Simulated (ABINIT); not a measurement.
## A GW chain in ABINIT: CdSe (F-43m)

Aim: the G0W0 gap of CdSe (F-43m) on PBE, step by step.

Calculated with ABINIT 10.8.3; PBE and many-body steps on it, plane waves.

**Experimental background.**

- Gap 1.69 ± 0.02 eV: direct gap from (alpha E)^2 extrapolation; spectroscopic ellipsometry; 300 K; film (fully relaxed MBE film, 304 nm) on GaAs(100) (“Band gap bowing of binary alloys: Experimental results compared to theoretical tight-binding supercell calculations for CdZnSe”, 2010, arxiv:1007.2297).

### 1. The structure

The structure is cubic, space group F-43m (No. 216). Conventional cell: a = 6.050 Å, b = 6.050 Å, c = 6.050 Å, α = 90.00°, β = 90.00°, γ = 90.00°. Nearest to Cd lie 4 Se at 2.62 Å. Nearest to Se lie 4 Cd at 2.62 Å. Farther neighbours and most contacts between anions are not listed.

 The runs that relaxed it are not among those shown.

### 2. Ground state

This step: ABINIT 10.8.3; DFT, PBE, plane waves, norm-conserving pseudopotentials.

The ground-state density comes first.

Input file run.abi:

```
acell 3*1.0 Angstrom
rprim 
  -0.000000000000 3.025000000000 3.025000000000
  3.025000000000 0.000000000000 3.025000000000
  3.025000000000 3.025000000000 -0.000000000000
ntypat 2
znucl 48 34
natom 2
typat 1 2
xred 
  0.000000000000 0.000000000000 0.000000000000
  0.750000000000 0.750000000000 0.750000000000
pp_dirpath "pseudos"
pseudos "Cd.upf, Se.upf"
ecut 48
ngkpt 6 6 6
nshiftk 1
shiftk 0 0 0
kptopt 1
chksymbreak 0
nband 27
occopt 1
tolvrs 1e-10
nstep 60
prtwf 0
optforces 0
optstress 0
indata_prefix "in"
outdata_prefix "out"
tmpdata_prefix "tmp"
```

Launch:

```console
OMP_NUM_THREADS=1 mpirun -n 4 abinit run.abi > log
```

Numbers of over 12 decimals in the logs are rounded to 6 here.

The log of the run:

```text
.Version 10.8.3 of ABINIT. v10.8.2 released Aug 2026.

 Symmetries : space group F-4 3 m (#216); Bravais cF (face-center cubic)
================================================================================
 Values of the parameters that define the memory need of the present run
     intxc =       0    ionmov =       0      iscf =       7    lmnmax =       6
     lnmax =       6     mgfft =      54  mpssoang =       3    mqgrid =    3001
     natom =       2  nloc_mem =       1    nspden =       1   nspinor =       1
    nsppol =       1      nsym =      24    n1xccc =    2501    ntypat =       2
    occopt =       1   xclevel =       2
-    mband =          27        mffmem =           1         mkmem =           4
       mpw =        5978          nfft =      157464          nkpt =          16
================================================================================
  Rough estimation (10% accuracy) of disk space for files :
================================================================================

--------------------------------------------------------------------------------
------------- Echo of variables that govern the present computation ------------
--------------------------------------------------------------------------------
 -outvars: echo values of preprocessed input variables --------
            acell      1.8897261259E+00  1.8897261259E+00  1.8897261259E+00 Bohr

      chksymbreak           0
             ecut      4.80000000E+01 Hartree
-          fftalg         312

              ixc     -101130
              kpt      0.00000000E+00  0.00000000E+00  0.00000000E+00
                       1.66666667E-01  0.00000000E+00  0.00000000E+00
                       3.33333333E-01  0.00000000E+00  0.00000000E+00
                       5.00000000E-01  0.00000000E+00  0.00000000E+00
                       1.66666667E-01  1.66666667E-01  0.00000000E+00
                       3.33333333E-01  1.66666667E-01  0.00000000E+00
                       5.00000000E-01  1.66666667E-01  0.00000000E+00
                      -3.33333333E-01  1.66666667E-01  0.00000000E+00
                      -1.66666667E-01  1.66666667E-01  0.00000000E+00
   [... 5 further rows ...]
                      -3.33333333E-01  3.33333333E-01  1.66666667E-01
                      -3.33333333E-01  5.00000000E-01  1.66666667E-01
         kptrlatt        6    0    0      0    6    0      0    0    6
          kptrlen      4.85054451E+01
P           mkmem           4
            natom           2
            nband          27
            ngfft          54      54      54
             nkpt          16
            nstep          60
             nsym          24
           ntypat           2
              occ      2.000000  2.000000  2.000000  2.000000  2.000000  2.000000
                       2.000000  2.000000  2.000000  2.000000  2.000000  2.000000
                       2.000000  2.000000  2.000000  2.000000  2.000000  2.000000
                       2.000000  2.000000  2.000000  2.000000  0.000000  0.000000
[...]
optforces           0
        optstress           0
            prtwf           0
            rprim     -0.0000000000E+00  3.0250000000E+00  3.0250000000E+00
[...]
spgroup         216

           tolvrs      1.00000000E-10

             xred      0.0000000000E+00  0.0000000000E+00  0.0000000000E+00
[...]
znucl       48.00000   34.00000

================================================================================

 chkinp: Checking input parameters for consistency.

================================================================================
== DATASET  1 ==================================================================
-   mpi_nproc: 4, omp_nthreads: 1 (-1 if OMP is not activated)

--- !DatasetInfo
iteration_state: {dtset: 1, }
dimensions: {natom: 2, nkpt: 16, mband: 27, nsppol: 1, nspinor: 1, nspden: 1, mpw: 5978, }
cutoff_energies: {ecut:  48.0, pawecutdg:  -1.0, }
electrons: {nelect:   4.40000000E+01, charge:   0.00000000E+00, occopt:   1.00000000E+00, tsmear:   1.00000000E-02, }

 Real(R)+Recip(G) space primitive vectors, cartesian coordinates (Bohr,Bohr^-1):
 R(1)=  0.0000000  5.7164215  5.7164215  G(1)= -0.0874673  0.0874673  0.0874673
 R(2)=  5.7164215  0.0000000  5.7164215  G(2)=  0.0874673 -0.0874673  0.0874673
 R(3)=  5.7164215  5.7164215  0.0000000  G(3)=  0.0874673  0.0874673 -0.0874673
 Unit cell volume ucvol=  3.7359644E+02 bohr^3
 Angles (23,13,12)=  6.00000000E+01  6.00000000E+01  6.00000000E+01 degrees

 getcut: wavevector=  0.0000  0.0000  0.0000  ngfft=  54  54  54
         ecut(hartree)=     48.000   => boxcut(ratio)=   2.14248

--- Pseudopotential description ------------------------------------------------
- Cd Generated using ONCVPSP code by D. R. Hamann
- 48.00000  20.00000  171031                  znucl, zion, pspdat
12 -101130 2 -1 1368                          pspcod,pspxc,lmax,lloc,mmax
     nproj     2     2     2
  pspatm : epsatm=   19.67729986
         --- l  ekb(1:nproj) -->
[...]
pspatm: atomic psp has been read  and splines computed

- Se Generated using ONCVPSP code by D. R. Hamann
- 34.00000  24.00000  171031                  znucl, zion, pspdat
12 -101130 2 -1 1214                          pspcod,pspxc,lmax,lloc,mmax
     nproj     2     2     2
  pspatm : epsatm=   25.39064422
         --- l  ekb(1:nproj) -->
[...]
pspatm: atomic psp has been read  and splines computed

   1.98298954E+03                                ecore*ucvol(ha*bohr**3)
--------------------------------------------------------------------------------

_setup2: Arith. and geom. avg. npw (full set) are    5930.014    5930.001

================================================================================

--- !BeginCycle
iteration_state: {dtset: 1, }
solver: {iscf: 7, nstep: 60, nline: 4, wfoptalg: 0, }
tolerances: {tolvrs: 1.00E-10, }

     iter   Etot(hartree)      deltaE(h)  residm     vres2
 ETOT  1  -511.97248319212    -5.120E+02 1.783E+00 5.151E+02
 ETOT  2  -513.43493119988    -1.462E+00 2.693E-02 3.315E+02
 ETOT  3  -513.46959940705    -3.467E-02 2.477E-03 1.003E+01
 ETOT  4  -513.46997818336    -3.788E-04 1.466E-03 3.137E+00
 ETOT  5  -513.47021929381    -2.411E-04 5.949E-03 2.651E-02
 ETOT  6  -513.47022264738    -3.354E-06 6.327E-04 3.361E-03
 ETOT  7  -513.47022281944    -1.721E-07 1.647E-04 1.614E-03
 ETOT  8  -513.47022292656    -1.071E-07 8.203E-05 5.732E-05
 ETOT  9  -513.47022293231    -5.752E-09 1.667E-05 6.445E-06
 ETOT 10  -513.47022293283    -5.268E-10 1.695E-05 5.962E-09
 ETOT 11  -513.47022293284    -5.002E-12 3.335E-06 4.526E-10
 ETOT 12  -513.47022293284     4.547E-13 3.441E-06 5.679E-11

 At SCF step   12       vres2   =  5.68E-11 < tolvrs=  1.00E-10 =>converged.

--- !ResultsGS
iteration_state: {dtset: 1, }
comment   : Summary of ground state results
lattice_vectors:
- [ -0.0000000,   5.7164215,   5.7164215, ]
- [  5.7164215,   0.0000000,   5.7164215, ]
- [  5.7164215,   5.7164215,  -0.0000000, ]
lattice_lengths: [   8.08424,    8.08424,    8.08424, ]
lattice_angles: [ 60.000,  60.000,  60.000, ] # degrees, (23, 13, 12)
lattice_volume:   3.7359644E+02
convergence: {deltae:  4.547E-13, res2:  5.679E-11, residm:  3.441E-06, diffor:  0.000E+00, }
etotal    :  -5.13470223E+02
entropy   :   0.00000000E+00
fermie    :   1.85907650E-01
cartesian_stress_tensor: null
pressure_GPa: null
xred      :
- [  0.0000E+00,   0.0000E+00,   0.0000E+00, Cd]
- [  7.5000E-01,   7.5000E-01,   7.5000E-01, Se]
cartesian_forces: null
force_length_stats: {min: null, max: null, mean: null, }

 Integrated electronic density in atomic spheres:
 ------------------------------------------------
 Atom  Sphere_radius  Integrated_density
    1        2.00000         17.17780955
    2        2.00000         21.24822845
================================================================================

 ----iterations are completed or convergence reached----

 Mean square residual over all n,k,spin=   79.684E-10; max=  34.406E-07
 reduced coordinates (array xred) for    2 atoms
       0.000000000000      0.000000000000      0.000000000000
       0.750000000000      0.750000000000      0.750000000000
 rms dE/dt=  0.0000E+00; max dE/dt=  0.0000E+00; dE/dt below (all hartree)
    1       0.000000000000      0.000000000000      0.000000000000
    2       0.000000000000      0.000000000000      0.000000000000

 cartesian coordinates (angstrom) at end:
    1      0.000000     0.000000     0.000000
    2      4.537500     4.537500     4.537500
 length scales=  1.889726125908  1.889726125908  1.889726125908 bohr
              =  1.000000000000  1.000000000000  1.000000000000 angstroms
 prteigrs : about to open file out_EIG
 Fermi (or HOMO) energy (hartree) =   0.18591   Average Vxc (hartree)=  -0.34586
 Eigenvalues (hartree) for nkpt=  16  k points:
 kpt#   1, nband= 27, wtk=  0.00463, kpt=  0.0000  0.0000  0.0000 (reduced coord)
  -7.42416   -5.19971   -5.19971   -5.19971   -3.55260   -2.12118   -2.12118   -2.12118
  -1.53091   -1.53091   -1.53091   -1.53078   -1.53078   -0.28021   -0.10771   -0.10771
  -0.10771   -0.09334   -0.09334    0.18591    0.18591    0.18591    0.20941    0.40450
   0.40450    0.40450    0.54813
 prteigrs : prtvol=0 or 1, do not print more k-points.

--- !EnergyTerms
iteration_state     : {dtset: 1, }
comment             : Components of total free energy in Hartree
kinetic             :  2.08094230499400E+02
hartree             :  2.09158217344756E+02
xc                  : -5.30494037485841E+01
Ewald energy        : -2.29369190464634E+02
psp_core            :  5.30783835888090E+00
local_psp           : -5.77272126421859E+02
non_local_psp       : -7.63397885007981E+01
total_energy        : -5.13470222932838E+02
total_energy_eV     : -1.39722365620354E+04
band_energy         : -8.20374146030244E+01

== END DATASET(S) ==============================================================
================================================================================

 -outvars: echo values of variables after computation  --------
           etotal     -5.1347022293E+02
            nband          27
             nkpt          16
          spgroup         216
 [... the other variables as echoed above ...]

 Calculation completed.
```

The job ended after 32 s (4 MPI ranks of Intel Xeon Platinum 8488C (Sapphire Rapids), shared host; peak memory 0.45 GiB; 2.1 min of CPU time).

Numbers from this step:

```
total energy               : -13972.2366 eV
gap                        : 0.6395 eV
k of the valence top       : 0, 0, 0
k of the conduction bottom : 0, 0, 0
least direct gap           : 0.6395 eV
```

The gap is direct, at Γ.

[end of part 1 of 3]

[Paths, hosts, dates, memory and timing lines, banners, echoed tables and standing remarks are left out of the program output.]

[Logs are printed without paths, hosts, clocks, repeated set-up lines and the standing remarks that a program may print on its own settings, such as how far it seeks lower states.]

[Runs of the session that timed out or met a known fault of the program may be left out.]

[Hosts, paths, dates, database ids (printed as entryN), source tags and the programs' standing remarks are cut or masked in the printed files.]

[G0W0 gaps are taken among the corrected bands and points alone; a level outside them can change the order at an edge.]

[Where the unnamed code stands beside ABINIT at settings called matched, ABINIT's density can come from a denser mesh and the files from another edition; pairs whose starting gaps differed by over 0.03 eV were left out, so agreement reads better than it is.]
